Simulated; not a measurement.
# Charge state +1 of Te_O in SrO (Fm-3m), part 2 of 2

Aim: the structure, spin and electronic states of Te_O in SrO (Fm-3m) with charge +1. The model is a cell of 54 host atoms with 1 O taken out and 1 Te put in.

Plane-wave PAW DFT, r2SCAN; relaxation and single points of a defect supercell at fixed charge in a uniform background.

So far: The structure; Relaxation, r2SCAN.

### 3. Single point

Level of this step: plane-wave PAW DFT, r2SCAN; single point of a charged defect supercell on the structure relaxed with r2SCAN; PAW set soft_1.

The relaxed structure is kept and the sampling changed to a 2×2×2 shifted mesh. This run also reports how far each state near the gap is spread, and the spin density at the nuclei.

The sampling is now a 2×2×2 shifted mesh.

Input file qp1_M1.point/input.yaml:

```yaml
crystal:
  checkpoint: "../qp1_M1.relax.run"
  host: checkpoint
total_charge: 1
basis:
  ecutwfc: 500
  xc_grid: 2
hamiltonian:
  xc: r2scan
  pseudopotentials: { kind: paw, paw: { folder: soft_1 } }
kpoints:
  mp_grid: { grid: [2, 2, 2], shift: [0.5, 0.5, 0.5] }
magnetization:
  spin_polarized: true
  initial_magnetization: 1
  spin_locking: { lock_magnetization: hard }
scf:
  occupations: { method: fermi_dirac, width: 0.01 }
  max_iter: 100
output:
  forces: true
  eigenvalues: true
  charged_corrections:
    epsilon: 3.86
    static_epsilon: 21.43
    defect_position: [0.666667, 0.666667, 0.333333]
  eigenstates: { localisation: true }
  populations: true
  efg: {}
checkpoint:
  read: "../qp1_M1.relax.run"
  write: "../qp1_M1.point.run"
  compress: false
  write_wavefunctions: false
  write_every: 100000
```

The run is started by

```console
> dft run input.yaml --threads 4 --pin off --max-ram 15073MiB --backend cpu --events-out ev --progress --plain --runs-dir out
```

Numbers of over 12 decimals in the logs are rounded to 6 here.

Output:

```text
[...]
crystal.checkpoint: the structure is that of <dir>, a `relax` run, at its step 7: its result, under r2scan at a charge of 1 e; 54 atoms read, 0 with a starting moment; crystal.structure_sha256 for this input is
Sr, Te: output.efg is read without spin–orbit coupling, which moves field gradients at and beside such atoms by some per cent and up to a factor of two; PAW files take it under magnetization.noncollinear and magnetization.spin_orbit
[...]
Crystal: 54 atoms, lattice volume = 927.516 Å³
Basis set: ecut = 500 eV, 23505 PW (Γ), exchange–correlation on 160×160×160 points (8 copies of the dense FFT grid, shifted against one another)
Bands: 275, of which v1, the nominal top of the filled ones, is band 221 counted from 1 (220 counted from 0)
Symmetry: 1 space group operations
[...]
k-points: 4 of 8 (time reversal used)
[...]
Stability of the state it starts from, as read at its close in the collinear treatment: not read, because the mixer in use, unlike msr1, does not test its closes by its own steps (another_mixer); its run was given moments
Starting moments: Σ|m| = 1 μB on 54 of 54 sites; this step starts from the density that it was given
[...]
SCF iter  18: F=-117861.684068 eV  HF=-117861.684068 eV  |F-HF|=8.73e-11  |Δ(HF+E_count)|=   9.69e-9  Δρ=3.28e-7 (↑2.07e-7 ↓3.28e-7)  dr2=1.65e-9  dr2_τ=2.24e-11  dr2_m=2.24e-10  M=1.000 μB ∫|m|=1.174 μB  ethr=2.25e-12  ⟨swp⟩=4.4  Hψ=6778  notcnv=0
SCF 1 converged in 18 iterations: F = -117861.684068 eV  dr2 = 1.65e-9
[...]
this state was not tested for a lower state beside it, because the mixer in use, unlike msr1, does not test its closes by its own steps (another_mixer; see scf.mixing.algorithm and scf.lower_state_search)
SCF converged after 18 iterations
Magnetization: 1.0000 μB (221.0000 up, 220.0000 down)
Absolute magnetization: 1.1653 μB (∫|ρ↑−ρ↓|, with the PAW one-centre terms)
[...]
Per-site moments (μB) at R_I (Å): [(-0.000121964, 1.047360), (0.037735, 0.963273), (-0.000121645, 1.047424), [... 51 left out ...]
Free energy (F): -117861.684068 eV
[...]
Internal energy: -117861.683618 eV  (E = F + TS)
E sigma→0 (E₀):  -117861.683843 eV
Entropy (-TS):   -0.000450 eV (-0.008 meV/atom)
Fermi energy:    8.208809 (↑ 9.933722, ↓ 8.208809) eV
[...]
--- Forces (eV/Å), atoms counted from 1 ---
  atom   1  Sr    -0.01637010    -0.03202578    -0.00202037
  atom   2  O      0.02505680    -0.00378992     0.03202844
  [... 11 atoms left out ...]
  atom  14  O      0.01170937     0.00654534    -0.01622730
  [... 12 atoms left out ...]
  atom  27  Sr     0.03666137     0.00452196    -0.00615342
  [... 3 atoms left out ...]
  atom  31  Sr    -0.01088610     0.00072934     0.01225589
  [... 1 atom left out ...]
  atom  33  Sr    -0.00613628     0.00881685    -0.03460921
  [... 2 atoms left out ...]
  atom  36  O     -0.01443603    -0.00368054     0.01747237
  [... 6 atoms left out ...]
  atom  43  Sr    -0.00334942    -0.00639207     0.03645832
  [... 1 atom left out ...]
  atom  45  Sr     0.01516422    -0.00149673     0.00925370
  [... 3 atoms left out ...]
  atom  49  Sr    -0.03524037    -0.00370341    -0.00151371
  atom  50  O      0.00171068    -0.00660875    -0.00363734
  [... 1 atom left out ...]
  atom  52  Te     0.00684766    -0.00094244     0.00522267
  [... 2 atoms left out ...]
  max |Σ_I F_I| component: 1.05e-3 eV/Å
--- PAW observables at the nuclei: V_zz in 10²¹ V/m², potentials from the cell's mean, atoms counted from 1 ---
  [... 26 lines on atoms farther from the defect left out ...]
  atom  14  O  V_zz =    +1.908762   η = 0.4587   by run symmetry: allowed
            electrostatic potential = -626.155993 V   contact ρ = 2156.081981 e/Å³   contact ρ_s (e/Å³): all electrons +0.103272, valence +0.219059
  [... 24 lines on atoms farther from the defect left out ...]
  atom  27  Sr V_zz =    -4.405521   η = 0.0146   by run symmetry: allowed
[...]
atom  31  Sr V_zz =    -7.607405   η = 0.0357   by run symmetry: allowed
[...]
atom  33  Sr V_zz =    -4.612669   η = 0.0207   by run symmetry: allowed
[...]
atom  36  O  V_zz =    +1.870239   η = 0.4543   by run symmetry: allowed
[...]
atom  43  Sr V_zz =    -4.637116   η = 0.0300   by run symmetry: allowed
[...]
atom  45  Sr V_zz =    -7.613240   η = 0.0369   by run symmetry: allowed
[...]
atom  49  Sr V_zz =    -4.411264   η = 0.0159   by run symmetry: allowed
[...]
atom  50  O  V_zz =    -0.470472   η = 0.6877   by run symmetry: allowed
[...]
atom  52  Te V_zz =   +66.062733   η = 0.0585   by run symmetry: allowed
[...]
--- Charged-cell corrections in eV (Makov–Payne, q = +1.000 e, ε = 3.860 of the electrons, 21.430 with the ions) ---
[...]
E_corr1          = +0.552417  (monopole, q²α_M/2εL)
  F Makov-Payne    = n/a  (the rows are of the electrons' constant alone; dft place-levels tells what screens the charge)
[...]
--- Band table (eV; the first three rows and the last of 8) ---
[...]
[... further k-points left out ...]
--- Löwdin populations: 54 sites ---
  site symbol       q [e]    m [muB]
     0     Sr      8.3270    -0.0004
     1      O      7.3650     0.0403
  [... 11 atoms left out ...]
    13      O      7.3337     0.0738
  [... 12 atoms left out ...]
    26     Sr      8.3271     0.0038
  [... 3 atoms left out ...]
    30     Sr      8.3335    -0.0018
  [... 1 atom left out ...]
    32     Sr      8.3277     0.0034
  [... 2 atoms left out ...]
    35      O      7.3343     0.0725
  [... 6 atoms left out ...]
    42     Sr      8.3277     0.0033
  [... 1 atom left out ...]
    44     Sr      8.3335    -0.0018
  [... 3 atoms left out ...]
    48     Sr      8.3271     0.0038
    49      O      7.3590     0.0226
  [... 1 atom left out ...]
    51     Te     16.8900     0.5331
  [... 2 atoms left out ...]
  spilling = 0.017623 (of n_electrons = 441.000000)
```

The job ended after 8 min (4 threads of Arm Neoverse V1, shared host; peak memory 6.6 GiB; 29 min of CPU time).

The column dr2 measures how far the density is from self-consistency, as an energy; F and HF (Harris–Foulkes) agree once it is small.

Under r2SCAN at a 2×2×2 shifted mesh the largest force component on this structure is 0.04 eV/Å.

From eigenstates.tsv, first k-point; energies on the run's zero. The participation number counts the atoms that a state is spread over, of 54; bands count from 0.

```csv
spin,band,energy (eV),occupation,participation,largest share on,share
down,214,7.727,1.00,19.4,O32,0.10
down,215,7.736,1.00,20.8,O6,0.07
down,216,7.793,1.00,17.8,O18,0.08
down,217,7.801,1.00,17.8,O26,0.08
down,218,8.085,1.00,6.7,Te52,0.36
down,219,8.168,0.98,6.7,Te52,0.35
down,220,8.368,0.00,5.0,Te52,0.42
down,221,12.016,0.00,48.3,Sr45,0.03
down,222,12.026,0.00,48.3,Sr27,0.03
down,223,12.156,0.00,46.7,Te52,0.04
down,224,12.479,0.00,46.4,Sr27,0.03
up,215,7.724,1.00,20.1,O44,0.07
up,216,7.764,1.00,23.0,Te52,0.11
up,217,7.783,1.00,17.3,O18,0.08
up,218,7.830,1.00,23.7,Te52,0.12
up,219,7.987,1.00,7.3,Te52,0.34
up,220,8.061,1.00,7.3,Te52,0.32
up,221,12.008,0.00,48.5,Sr45,0.03
up,222,12.013,0.00,48.4,Sr49,0.03
up,223,12.148,0.00,46.3,Te52,0.04
up,224,12.464,0.00,46.4,Te52,0.04
up,225,12.468,0.00,46.3,Te52,0.04
```

Under r2SCAN at the first k-point of a 2×2×2 shifted mesh, the highest filled state is spin down, spread over 7 of 54 atoms, and the lowest empty one, 0.20 eV above it, is spin down, spread over 5 of 54 atoms.

Valence electrons by atom (Löwdin), nearest atoms first, with the excess over far atoms of the same element, which can also hold differences between inequivalent host sites (the log counts sites from 0):

```csv
atom,distance from the centre (Å),electrons,excess
Te52,0.01,16.890,-
Sr27,2.89,8.327,0.001
Sr43,2.89,8.328,0.002
Sr49,2.90,8.327,0.001
Sr31,2.90,8.333,0.008
Sr33,2.90,8.328,0.002
Sr45,2.91,8.333,0.008
O14,3.64,7.334,-0.037
```

The largest moments in the atoms' spheres: Te52 0.31, O14 0.07, O36 0.07, O30 0.04, O2 0.04, O8 0.04 μB.

Contact couplings A = (2/3) μ0 ge μB gN μN ρs / (2S h), for each element's most abundant magnetic isotope:

```csv
atom,isotope,distance from the centre (Å),contact spin density (e/Å³),A (MHz)
Te52,125Te,0.01,-0.329,69.3
O14,17O,3.64,0.103,-9.3
O36,17O,3.64,0.102,-9.1
O30,17O,5.23,0.0479,-4.3
O2,17O,5.23,0.0478,-4.3
O24,17O,5.24,0.0444,-4.0
O8,17O,5.23,0.0443,-4.0
Sr45,87Sr,2.91,-0.121,3.5
Sr31,87Sr,2.90,-0.121,3.5
O38,17O,3.68,0.0339,-3.0
```

From the caveats of place-levels on the r2SCAN run of this state at a 2×2×2 shifted mesh, each cut to its opening words:

- charge +1 (1 μB): it parts from the run at its places by a charge that spreads by about 2.1 Å along one vector (1.5 Å or more is wide), by its potential at epsilon 3.86, taken [...]
- charge +1 (1 μB): its alignment with the host at atomic sites is doubtful: the cell is too small to show whether the defect's potential has decayed: take a larger one
- charge +1 (1 μB): flagged: stability check not made

### 4. Summary of results

```yaml
charge: +1
total_moment: 1.00 μB, locked in the input
energy_gained_in_the_first_finished_relaxation_of_this_state_as_set_up: 6.28 eV, from the randomly displaced start
largest_displacement_from_the_ideal_sites: 0.32 Å
neighbours_of_te52: Sr 2.89, Sr 2.90, Sr 2.90, Sr 2.90, Sr 2.90, Sr 2.90 Å
correction_by_place_levels_image_charge_and_alignment_r2scan: 0.49 eV
move_of_te52_off_its_site: 0.00 Å
highest_filled_state_at_the_first_k_point: spin down, spread over 7 of 54 atoms
lowest_empty_state_at_the_first_k_point: 0.20 eV above it, spin down, spread over 5 of 54 atoms
largest_moment_in_an_atom_s_sphere: 0.31 μB on Te52
largest_contact_hyperfine_coupling: 69 MHz (125Te, Te52)
```

In words: At charge +1 the cell relaxes by 6.28 eV from its start (a figure that depends in part on that start) in its first finished relaxation; after the last one (r2SCAN) atoms stand up to 0.32 Å from the ideal sites; at the first k-point the highest filled state is spread over 7 of 54 atoms and the lowest empty one lies 0.20 eV above it. place-levels (r2SCAN) holds charge +1 at 1 μB, and puts (+1/0) at 0.30 eV above the valence top, with a gap of 3.80 eV. The energy fell by 6.281 eV from the randomly displaced start; against the sites as typed, Sr45 ends farthest off, by 0.32 Å, once the mean shift is taken out. Against a neutral run at the same places, place-levels reads the difference in charge as wide (2.11 Å where it is widest against the cell, wide from 1.55 Å); the carrier so read can be that of either run. Limits: r2SCAN makes the gap too small and tends to spread out bound carriers; spin–orbit coupling, which can matter with heavy atoms, is left out.

[Logs are printed without paths, hosts, clocks, repeated set-up lines and the standing remarks that a program may print on its own settings, such as how far it seeks lower states.]

[Hosts, paths, dates, database ids (printed as entryN), source tags and the programs' standing remarks are cut or masked in the printed files.]

[A defect's name tells the site on which it was built; relaxed atoms can leave that site.]

[For some hosts the program warned that the k-mesh of the response run may be too coarse for force constants and the static dielectric constant; such warnings are not shown here.]
